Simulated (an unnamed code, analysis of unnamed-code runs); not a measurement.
# Li6Br3N (P2_1/c), nudged elastic band: V_Li hop (2.7 Å) (q = 0)

Aim: the barrier of one jump in Li6Br3N (P2_1/c) at charge 0: V_Li hop (2.7 Å). The model is a cell of 40 host atoms with 1 Li taken out; Li is the atom that moves.

Program: the unnamed code. Level of theory: plane-wave PAW DFT, PBEsol; nudged elastic band between two relaxed defect structures. Results are calculated unless marked as measured.

## 1. Set-up

The cell holds 39 atoms: 23 Li, 12 Br and 4 N. Its edges and angles: a = 8.816 Å, b = 8.816 Å, c = 10.790 Å, α = 66.5°, β = 113.5°, γ = 88.8°. It derives from Li6Br3N (space group P2_1/c). Nearest the centre at fractional (0.290, 0.329, 0.382): Li16 at 1.33 Å, N36 at 1.37 Å, Li22 at 2.34 Å, Li14 at 2.38 Å, Br30 at 2.62 Å, Br24 at 2.93 Å, Li8 at 3.02 Å, Li1 at 3.06 Å.

Coordinates:

```xyz
39
Lattice="6.1667 6.2999 -0.0116 -6.1667 6.2999 0.0116 -6.1277 0.0000 8.8814" Properties=species:S:1:pos:R:3 pbc="T T T"
Li   -2.4733    2.7081    6.2096
Li   -2.4733    9.0080    6.2096
Li  -10.7092    5.2734    8.6276
Li   -4.5425    5.2734    8.6160
Li   -1.5852    7.3265    0.2654
Li    4.5815    7.3265    0.2538
Li   -1.4787   10.4764    4.1753
Li   -4.6490    2.1234    4.7061
Li   -4.6490    8.4233    4.7061
Li   -0.9849    4.7947    0.6708
Li   -0.9849   11.0946    0.6708
Li   -6.7182    5.8581    7.1125
Li   -0.5515    5.8581    7.1008
Li   -4.0487    4.6552    5.1115
Li   -4.0487   10.9551    5.1115
Li   -3.6544    3.5918    2.6718
Li   -3.6544    9.8917    2.6718
Li   -5.5762    6.7418    1.7806
Li    0.5905    6.7418    1.7689
Li   -5.1428    1.5053    8.2106
Li   -5.1428    7.8052    8.2106
Li   -2.0790    1.6447    3.7699
Li   -2.0790    7.9446    3.7699
Br   -0.0212    3.0128    2.2969
Br   -0.0212    9.3128    2.2969
Br   -6.1064    3.2871    6.5845
Br   -6.1064    9.5870    6.5845
Br   -9.2518    6.4370    6.7493
Br   -3.0851    6.4370    6.7376
Br   -3.0426    6.1628    2.1438
Br    3.1241    6.1628    2.1321
Br   -3.0834    3.1500    0.0058
Br    3.0834    3.1500   -0.0058
Br   -6.1472    6.2999    4.4465
Br    0.0195    6.2999    4.4349
N    -3.0638    3.1500    4.4407
N    -3.0638    9.4499    4.4407
N     0.0000    0.0000    0.0000
N     0.0000    6.2999    0.0000
```

The cell's shortest repeat is 8.8 Å.

## 2. Relaxation of the start point, charge 0

The ends come first: from an unrelaxed start the top is counted from too high an energy, and the barrier comes out too low. Small random displacements break the symmetry of the ideal sites, so that the defect can distort if it gains by it. The cell holds an odd number of electrons, so the run is spin-polarised with the moment held at 1 μB.

Input file q0_M1.start/input.yaml:

```yaml
crystal:
  lattice:
    - [6.16672471, 6.29991558, -0.01161901]
    - [-6.16672471, 6.29991558, 0.01161901]
    - [-6.12768378, 0.0, 8.88140991]
  atoms:
    - { symbol: Li, position: [0.36196013, 0.06790239, 0.69955842] }
    - { symbol: Li, position: [0.86196013, 0.56790239, 0.69955842] }
    - { symbol: Li, position: [0.03235465, 0.80470051, 0.9704135] }
    - { symbol: Li, position: [0.53235465, 0.30470051, 0.9704135] }
    - { symbol: Li, position: [0.46764535, 0.69529949, 0.0295865] }
    - { symbol: Li, position: [0.96764535, 0.19529949, 0.0295865] }
    - { symbol: Li, position: [0.94529949, 0.71764535, 0.4704135] }
    - { symbol: Li, position: [0.05470051, 0.28235465, 0.5295865] }
    - { symbol: Li, position: [0.55470051, 0.78235465, 0.5295865] }
    - { symbol: Li, position: [0.3381532, 0.42291461, 0.07542085] }
    - { symbol: Li, position: [0.8381532, 0.92291461, 0.07542085] }
    - { symbol: Li, position: [0.31790239, 0.61196013, 0.80044158] }
    - { symbol: Li, position: [0.81790239, 0.11196013, 0.80044158] }
    - { symbol: Li, position: [0.32708539, 0.4118468, 0.57542085] }
    - { symbol: Li, position: [0.82708539, 0.9118468, 0.57542085] }
    - { symbol: Li, position: [0.13803987, 0.43209761, 0.30044158] }
    - { symbol: Li, position: [0.63803987, 0.93209761, 0.30044158] }
    - { symbol: Li, position: [0.18209761, 0.88803987, 0.19955842] }
    - { symbol: Li, position: [0.68209761, 0.38803987, 0.19955842] }
    - { symbol: Li, position: [0.1618468, 0.07708539, 0.92457915] }
    - { symbol: Li, position: [0.6618468, 0.57708539, 0.92457915] }
    - { symbol: Li, position: [0.17291461, 0.0881532, 0.42457915] }
    - { symbol: Li, position: [0.67291461, 0.5881532, 0.42457915] }
    - { symbol: Br, position: [0.36605329, 0.11218162, 0.25895602] }
    - { symbol: Br, position: [0.86605329, 0.61218162, 0.25895602] }
    - { symbol: Br, position: [0.13394671, 0.38781838, 0.74104398] }
    - { symbol: Br, position: [0.63394671, 0.88781838, 0.74104398] }
    - { symbol: Br, position: [0.13781838, 0.88394671, 0.75895602] }
    - { symbol: Br, position: [0.63781838, 0.38394671, 0.75895602] }
    - { symbol: Br, position: [0.36218162, 0.61605329, 0.24104398] }
    - { symbol: Br, position: [0.86218162, 0.11605329, 0.24104398] }
    - { symbol: Br, position: [0.0, 0.5, 0.0] }
    - { symbol: Br, position: [0.5, 0.0, 0.0] }
    - { symbol: Br, position: [0.25, 0.75, 0.5] }
    - { symbol: Br, position: [0.75, 0.25, 0.5] }
    - { symbol: "N", position: [0.25, 0.25, 0.5] }
    - { symbol: "N", position: [0.75, 0.75, 0.5] }
    - { symbol: "N", position: [0.0, 0.0, 0.0] }
    - { symbol: "N", position: [0.5, 0.5, 0.0] }
basis:
  ecutwfc: 420
  xc_grid: 2
hamiltonian:
  xc: pbesol
kpoints:
  mp_grid: { grid: [1, 1, 1], shift: [0.25, 0.25, 0.25] }
magnetization:
  spin_polarized: true
  initial_magnetization: 1
  spin_locking: { lock_magnetization: hard }
scf:
  occupations: { method: fixed }
  max_iter: 60
output:
  forces: true
relax:
  f_tol: 0.015
  max_steps: 70
  random_displacement: { amplitude: 0.03, seed: 750 }
```

On the command line:

```console
> dft run input.yaml --threads 4 --pin off --max-ram 7536MiB --backend cpu --events-out ev --progress --plain --runs-dir out
```

Numbers of over 12 decimals in the logs are rounded to 6 here.

The program printed:

```text
[... repeated set-up lines and file paths are left out, and long positions are rounded to six places ...]
The last accepted step is kept in <dir> (removed where the run ends without a failure and the disk answers)
Engine: dft, aarch64-unknown-linux-gnu
Pseudopotentials: kind: paw
Pseudopotential: Li, paw, valence charge 3, recommended cutoff 420 eV (normal), Li.paw
Pseudopotential: Br, paw, valence charge 7, recommended cutoff 420 eV (normal), Br.paw
Pseudopotential: N, paw, valence charge 5, recommended cutoff 420 eV (normal), N.paw
Functional definition: PBEsol
  exchange = pbesol_x
  correlation = pbesol_c
Crystal: 39 atoms, lattice volume = 689.186 Å³
Basis set: ecut = 420 eV, 13477 PW (Γ), exchange–correlation on 120×120×150 points (8 copies of the dense FFT grid, shifted against one another)
Bands: 126, of which v1, the nominal top of the filled ones, is band 87 counted from 1 (86 counted from 0)
Symmetry: 1 space group operations
k-points: 1
Non-local potential: Li, projectors of the file, l = 0: 3, l = 1: 2, l = 2: 1
Non-local potential: Br, projectors of the file, l = 0: 2, l = 1: 2, l = 2: 2
Non-local potential: N, projectors of the file, l = 0: 2, l = 1: 2, l = 2: 1
PAW form: soft (Blöchl's): semilocal exchange-correlation on the pseudo side does not see the compensation charge
PAW frozen core: Br, regenerated for the run's functional, and the local potential with it (the file was generated under x = pbe(κ = 0.804, μ = 0.219515), c = pbe(β = 0.066725))
PAW frozen core: N, regenerated for the run's functional, and the local potential with it (the file was generated under x = pbe(κ = 0.804, μ = 0.219515), c = pbe(β = 0.066725))
PAW one-centre angular grid: Li, 110 points (default); XC on 64 Gauss nodes
PAW one-centre angular grid: Br, 110 points (default); XC on 64 Gauss nodes
PAW one-centre angular grid: N, 110 points (default); XC on 64 Gauss nodes
Initial density: superposition of atomic densities (chi_scale 0.1, normalization cell, long waves kept (reshape's long-wave potential 0.11 eV rms))
Starting moments: Σ|m| = 1 μB on 39 of 39 sites
Initial wavefunctions: pseudopotential atomic-orbital guess
Functional: x = pbesol(κ = 0.804, μ = 0.123457), c = pbesol(β = 0.046)
SCF iter   1: F=—  HF=-39093.577205 eV  |F-HF|=—  |Δ(HF+E_count)|=         —  Δρ=4.12e-2 (↑3.79e-2 ↓4.12e-2)  dr2=1.03e2  dr2_m=1.58e-1  M=1.000 μB ∫|m|=1.020 μB  β_m=0.30  ethr=3.10e-3  ⟨swp⟩=6.0  Hψ=846  notcnv=0  defer=70
preconditioner: auto → Resta (q_TF=auto, 2.167 Å⁻¹)  ε∞=3.1  [insulator: Δε(μ)=0.219 eV  Ē_g=10.680 eV  n_scr=114 (ndim 8)  ℏωp=15.6 eV  f_vac=0.000  ε∞_Penn≈3.1]
spin=Collinear: Resta preconditioning applied to the charge; magnetization (m = ρ↑ − ρ↓) channel mixes plain (no charge-response kernel on spin).
SCF iter   2: F=—  HF=-39070.833955 eV  |F-HF|=—  |Δ(HF+E_count)|=    2.27e1  Δρ=2.15e-2 (↑1.61e-2 ↓2.15e-2)  dr2=2.44e1  dr2_m=3.73e-1  M=1.000 μB ∫|m|=1.030 μB  β_m=0.38  ethr=3.10e-3  ⟨swp⟩=4.0  Hψ=413  notcnv=0  defer=70
SCF iter   3: F=—  HF=-39064.275708 eV  |F-HF|=—  |Δ(HF+E_count)|=    6.56e0  Δρ=1.44e-2 (↑1.18e-2 ↓1.44e-2)  dr2=7.45e0  dr2_m=5.35e-2  M=1.000 μB ∫|m|=1.042 μB  β_m=0.44  ethr=3.10e-3  ⟨swp⟩=3.0  Hψ=391  notcnv=0  defer=74
SCF iter   4: F=—  HF=-39063.027744 eV  |F-HF|=—  |Δ(HF+E_count)|=    1.25e0  Δρ=1.22e-2 (↑5.91e-3 ↓1.22e-2)  dr2=4.26e0  dr2_m=1.36e-1  M=1.000 μB ∫|m|=1.072 μB  β_m=0.44  ethr=3.10e-3  ⟨swp⟩=2.0  Hψ=378  notcnv=0  defer=72
SCF iter   5: F=—  HF=-39061.917227 eV  |F-HF|=—  |Δ(HF+E_count)|=    1.11e0  Δρ=5.41e-3 (↑2.24e-3 ↓5.41e-3)  dr2=5.11e-1  dr2_m=5.04e-2  M=1.000 μB ∫|m|=1.104 μB  β_m=0.56  ethr=2.46e-3  ⟨swp⟩=2.0  Hψ=338  notcnv=0  defer=72
SCF iter   6: F=—  HF=-39061.876042 eV  |F-HF|=—  |Δ(HF+E_count)|=   4.12e-2  Δρ=1.67e-3 (↑1.22e-3 ↓1.67e-3)  dr2=5.94e-2  dr2_m=3.50e-3  M=1.000 μB ∫|m|=1.090 μB  β_m=0.63  ethr=2.95e-4  ⟨swp⟩=2.5  Hψ=325  notcnv=0  defer=75
SCF iter   7: F=—  HF=-39061.891568 eV  |F-HF|=—  |Δ(HF+E_count)|=   1.55e-2  Δρ=1.90e-3 (↑1.05e-3 ↓1.90e-3)  dr2=9.27e-2  dr2_m=1.85e-3  M=1.000 μB ∫|m|=1.094 μB  β_m=0.50  ethr=3.43e-5  ⟨swp⟩=3.0  Hψ=299  notcnv=0  defer=75
SCF iter   8: F=—  HF=-39061.880853 eV  |F-HF|=—  |Δ(HF+E_count)|=   1.07e-2  Δρ=6.25e-4 (↑2.63e-4 ↓6.25e-4)  dr2=8.37e-3  dr2_m=5.64e-4  M=1.000 μB ∫|m|=1.093 μB  β_m=0.60  ethr=3.43e-5  ⟨swp⟩=2.0  Hψ=295  notcnv=0  defer=75
SCF iter   9: F=—  HF=-39061.881588 eV  |F-HF|=—  |Δ(HF+E_count)|=   7.34e-4  Δρ=5.29e-4 (↑1.16e-4 ↓5.29e-4)  dr2=4.54e-3  dr2_m=3.84e-4  M=1.000 μB ∫|m|=1.095 μB  β_m=0.62  ethr=4.84e-6  ⟨swp⟩=2.0  Hψ=257  notcnv=0  defer=75
SCF iter  10: F=—  HF=-39061.881708 eV  |F-HF|=—  |Δ(HF+E_count)|=   1.20e-4  Δρ=2.88e-4 (↑9.10e-5 ↓2.88e-4)  dr2=1.56e-3  dr2_m=1.04e-4  M=1.000 μB ∫|m|=1.095 μB  β_m=0.51  ethr=2.62e-6  ⟨swp⟩=1.0  Hψ=268  notcnv=0  defer=75
SCF iter  11: F=—  HF=-39061.881628 eV  |F-HF|=—  |Δ(HF+E_count)|=   8.01e-5  Δρ=9.63e-5 (↑2.29e-5 ↓9.63e-5)  dr2=1.39e-4  dr2_m=1.52e-5  M=1.000 μB ∫|m|=1.096 μB  β_m=0.63  ethr=9.01e-7  ⟨swp⟩=2.0  Hψ=287  notcnv=0  defer=75
SCF iter  12: F=—  HF=-39061.881634 eV  |F-HF|=—  |Δ(HF+E_count)|=   6.75e-6  Δρ=3.66e-5 (↑1.08e-5 ↓3.66e-5)  dr2=2.30e-5  dr2_m=2.09e-6  M=1.000 μB ∫|m|=1.096 μB  β_m=0.69  ethr=8.03e-8  ⟨swp⟩=2.0  Hψ=275  notcnv=0  defer=75
SCF iter  13: F=-39061.881635 eV  HF=-39061.881635 eV  |F-HF|=4.86e-7  |Δ(HF+E_count)|=   1.09e-6  Δρ=7.11e-6 (↑5.78e-6 ↓7.11e-6)  dr2=1.08e-6  dr2_m=5.95e-8  M=1.000 μB ∫|m|=1.096 μB  ethr=3.25e-9  ⟨swp⟩=2.0  Hψ=664  notcnv=0
SCF 1 converged in 13 iterations: F = -39061.881635 eV  dr2 = 1.08e-6
  greatest PAW one-centre occupation: 1.000 electrons in one spin orbital (limit 2), on the Li atom at site 6 (counted from 0), in its partial waves of l = 0
relax step   1: F+E_penalty+E_count = -39061.88163494 eV  Δ(F+E_penalty+E_count) = +0.000e0 eV  max|allowed force component| = 8.572e-1 eV/Å  Δτ_max = 0.0000 Å  (13 SCF iters, dr2 threshold 5.63e-6 eV, accepted)
[... the SCF cycles and remarks between the steps are left out from here to the last step ...]
relax step   2: F+E_penalty+E_count = -39062.09760714 eV  Δ(F+E_penalty+E_count) = -2.160e-1 eV  max|allowed force component| = 3.741e-1 eV/Å  Δτ_max = 0.1946 Å  (8 SCF iters, dr2 threshold 4.59e-5 eV, accepted)
relax step   3: F+E_penalty+E_count = -39062.19912387 eV  Δ(F+E_penalty+E_count) = -1.015e-1 eV  max|allowed force component| = 9.249e-2 eV/Å  Δτ_max = 0.1154 Å  (8 SCF iters, dr2 threshold 8.75e-6 eV, accepted)
[...]
SCF iter   5: F=—  HF=-39062.206305 eV  |F-HF|=—  |Δ(HF+E_count)|=   1.40e-4  Δρ=1.75e-5 (↑1.08e-5 ↓1.75e-5)  dr2=4.10e-6  dr2_m=5.33e-7  M=1.000 μB ∫|m|=1.094 μB  β_m=0.57  ethr=9.80e-9  ⟨swp⟩=2.0  Hψ=294  notcnv=0  defer=61
SCF iter   6: F=—  HF=-39062.206306 eV  |F-HF|=—  |Δ(HF+E_count)|=   6.29e-7  Δρ=8.83e-6 (↑3.97e-6 ↓8.83e-6)  dr2=4.55e-7  dr2_m=1.56e-7  M=1.000 μB ∫|m|=1.094 μB  β_m=0.78  ethr=2.37e-9  ⟨swp⟩=2.0  Hψ=294  notcnv=0  defer=61
SCF iter   7: F=—  HF=-39062.206306 eV  |F-HF|=—  |Δ(HF+E_count)|=   3.48e-7  Δρ=3.26e-6 (↑1.88e-6 ↓3.26e-6)  dr2=1.40e-7  dr2_m=1.76e-8  M=1.000 μB ∫|m|=1.094 μB  β_m=0.81  ethr=5.78e-11  ⟨swp⟩=4.0  Hψ=708  notcnv=0
SCF iter   8: F=—  HF=-39062.206306 eV  |F-HF|=—  |Δ(HF+E_count)|=   3.04e-8  Δρ=2.37e-6 (↑1.92e-6 ↓2.37e-6)  dr2=1.59e-7  dr2_m=2.37e-9  M=1.000 μB ∫|m|=1.094 μB  β_m=0.65  ethr=5.78e-11  ⟨swp⟩=4.0  Hψ=637  notcnv=0
SCF iter   9: F=-39062.206306 eV  HF=-39062.206306 eV  |F-HF|=7.49e-10  |Δ(HF+E_count)|=   2.55e-8  Δρ=5.59e-7 (↑3.67e-7 ↓5.59e-7)  dr2=4.60e-9  dr2_m=4.36e-10  M=1.000 μB ∫|m|=1.094 μB  ethr=5.78e-11  ⟨swp⟩=2.0  Hψ=600  notcnv=0
SCF 5 converged in 9 iterations: F = -39062.206306 eV  dr2 = 4.60e-9
relax step   5: F+E_penalty+E_count = -39062.20630636 eV  Δ(F+E_penalty+E_count) = -8.243e-4 eV  max|allowed force component| = 1.073e-2 eV/Å  Δτ_max = 0.0183 Å  (9 SCF iters, accepted)
SCF converged after 9 iterations
Stability checked in part: among states of this total moment the steps that led to this state did not find it unstable. No probe was made; neither looks for a lower state of another moment (fixed_total_moment; see scf.lower_state_search)
Magnetization: 1.0000 μB (87.0000 up, 86.0000 down)
Absolute magnetization: 1.0935 μB (∫|ρ↑−ρ↓|, with the PAW one-centre terms)
Spin contamination: 0.0044 ħ² per cell (⟨S²⟩ above its minimum at these occupations)
Per-site moments (μB) at R_I (Å): [(-0.00158401, 0.808009), (-3.384741367519423e-5, 0.789717), (9.725075689891035e-5, 0.785716), [... 36 left out ...]
Free energy (F): -39062.206306 eV
Harris-Foulkes:  -39062.206306 eV  (|F-HF|=7.49e-10)
Internal energy: -39062.206306 eV  (E = F + TS)
E sigma→0 (E₀):  -39062.206306 eV
Fermi energy:    3.147630 (↑ 3.130632, ↓ 3.147630) eV
--- Per-component energies (eV) ---
  E_band       = -2190.234587
  E_kinetic    = 2633.871476
  E_local      = -6547.071571  (includes V_loc(G=0)·N_el)
  E_nonlocal   = 270.432705
  E_hartree    = 1908.094577
  E_xc         = -3630.523191
  E_vxc        = -1879.703925  (∫ρ·V_xc dr)
  E_paw        = -27373.544876  (= ΣΔE_a)
  E_vpaw       = -483.952388  (= ΣTr[D̂ρ^β])
  E_aug_tail   = 0.000542  (compensation charges beyond the density's cutoff)
  E_ewald      = -6324.685609
  E_core_change = 1.219639  (= ΣΔE_core)
  E_smearing   = -0.000000  (= −TS)
  E_closure    = 0.000000  (closes the sum)
  Σ components = -39062.206306   (vs F -39062.206306, Δ=0.00e0)
--- Forces (eV/Å), atoms counted from 1 ---
  atom   1  Li     0.00557332    -0.00628160    -0.00047570
  atom   2  Li    -0.00139220    -0.00063202     0.00093041
  atom   3  Li    -0.00306772     0.00134572    -0.00313228
  atom   4  Li     0.00316637     0.00063751     0.00142380
  atom   5  Li    -0.00515853    -0.00194901    -0.00265514
  atom   6  Li     0.00480120     0.00002213     0.00176371
  atom   7  Li    -0.00084766     0.00173953     0.00215625
  atom   8  Li     0.00423113     0.00109770    -0.00114822
  atom   9  Li    -0.00136781     0.00143698    -0.00064329
  atom  10  Li    -0.00197606    -0.00046001     0.00450563
  atom  11  Li     0.00019284     0.00109276    -0.00294250
  atom  12  Li    -0.00447421     0.00503036    -0.00264507
  atom  13  Li     0.00515169    -0.00080224     0.00271887
  atom  14  Li     0.00113669     0.00392177    -0.01004159
  atom  15  Li    -0.00033146     0.00176925     0.00040622
  atom  16  Li    -0.00142878     0.00560152     0.00018946
  atom  17  Li    -0.00355802     0.00275803    -0.00109349
  atom  18  Li    -0.00492377     0.00160635    -0.00219661
  atom  19  Li     0.00234410    -0.00610837     0.00361274
  atom  20  Li    -0.00108351    -0.00232666     0.00283150
  atom  21  Li     0.00067832    -0.00242325    -0.00571323
  atom  22  Li     0.00471938    -0.00228110     0.00846536
  atom  23  Li     0.00137432    -0.00130451     0.00347540
  atom  24  Br    -0.00742199     0.00239438     0.00319369
  atom  25  Br    -0.00088594    -0.00520916    -0.00152739
  atom  26  Br     0.00496138     0.00291553     0.00204720
  atom  27  Br     0.00023432    -0.00171321    -0.00300214
  atom  28  Br     0.00539301    -0.00221859    -0.00149475
  atom  29  Br    -0.00260244    -0.00276559    -0.00183170
  atom  30  Br     0.00392734     0.00095247    -0.00131695
  atom  31  Br    -0.00541372     0.00313625     0.00363885
  atom  32  Br     0.00143182    -0.00032641     0.00062580
  atom  33  Br     0.00100155     0.00065878     0.00125423
  atom  34  Br     0.00031120    -0.00146514    -0.00138957
  atom  35  Br    -0.00000341     0.00282419    -0.00135701
  atom  36  N     -0.01072656    -0.00251998    -0.00034005
  atom  37  N      0.00457988    -0.00212052    -0.00017088
  atom  38  N     -0.00002157     0.00029475     0.00243662
  atom  39  N      0.00146031     0.00166600    -0.00054133
  max |Σ_I F_I| component: 1.69e-5 eV/Å
--- Relaxed structure (5 steps of the walk, 5 accepted, 0 SCFs on fresh bases) ---
  F+E_penalty+E_count = -39062.20630636 eV   max|allowed force component| = 1.073e-2 eV/Å
  atoms:
    - { symbol: Li, position: [0.376775, 0.070487, 0.705831] }
    - { symbol: Li, position: [0.860921, 0.570726, 0.699550] }
    - { symbol: Li, position: [0.029428, 0.806822, 0.964155] }
    - { symbol: Li, position: [0.530839, 0.303760, 0.971280] }
    - { symbol: Li, position: [0.463707, 0.691060, 0.034561] }
    - { symbol: Li, position: [0.966394, 0.192801, 0.029628] }
    - { symbol: Li, position: [0.943135, 0.718770, 0.468469] }
    - { symbol: Li, position: [0.036694, 0.287689, 0.519993] }
    - { symbol: Li, position: [0.553324, 0.795768, 0.526922] }
    - { symbol: Li, position: [0.344032, 0.412591, 0.088454] }
    - { symbol: Li, position: [0.836176, 0.919118, 0.070397] }
    - { symbol: Li, position: [0.316157, 0.607917, 0.805948] }
    - { symbol: Li, position: [0.814235, 0.114914, 0.793578] }
    - { symbol: Li, position: [0.333430, 0.424080, 0.564296] }
    - { symbol: Li, position: [0.827589, 0.919197, 0.570884] }
    - { symbol: Li, position: [0.141051, 0.427362, 0.292368] }
    - { symbol: Li, position: [0.635334, 0.933999, 0.300345] }
    - { symbol: Li, position: [0.180375, 0.889542, 0.195445] }
    - { symbol: Li, position: [0.682808, 0.381595, 0.206725] }
    - { symbol: Li, position: [0.157685, 0.079612, 0.919284] }
    - { symbol: Li, position: [0.660384, 0.576703, 0.930327] }
    - { symbol: Li, position: [0.194510, 0.077821, 0.428439] }
    - { symbol: Li, position: [0.669726, 0.584475, 0.431039] }
    - { symbol: Br, position: [0.356733, 0.107452, 0.264520] }
    - { symbol: Br, position: [0.874505, 0.606054, 0.261637] }
    - { symbol: Br, position: [0.136509, 0.385577, 0.735389] }
    - { symbol: Br, position: [0.634344, 0.882449, 0.748130] }
    - { symbol: Br, position: [0.143274, 0.889698, 0.756711] }
    - { symbol: Br, position: [0.636600, 0.380914, 0.760615] }
    - { symbol: Br, position: [0.358304, 0.613117, 0.248310] }
    - { symbol: Br, position: [0.871750, 0.114869, 0.247393] }
    - { symbol: Br, position: [0.002810, 0.500116, -0.004019] }
    - { symbol: Br, position: [0.503122, -0.004205, 0.007733] }
    - { symbol: Br, position: [0.252428, 0.746012, 0.505871] }
    - { symbol: Br, position: [0.748581, 0.249081, 0.499118] }
    - { symbol: N, position: [0.240590, 0.251404, 0.502233] }
    - { symbol: N, position: [0.749166, 0.752170, 0.499961] }
    - { symbol: N, position: [-0.002878, 0.000633, -0.004622] }
    - { symbol: N, position: [0.499277, 0.495097, 0.006322] }
```

The job ended after 34 s (4 threads of Arm Neoverse V2, shared host; peak memory 1.1 GiB).

[end of part 1 of 4]

[Logs are printed without paths, hosts, clocks, repeated set-up lines and the standing remarks that a program may print on its own settings, such as how far it seeks lower states.]

[Hosts, paths, dates, database ids (printed as entryN), source tags and the programs' standing remarks are cut or masked in the printed files.]
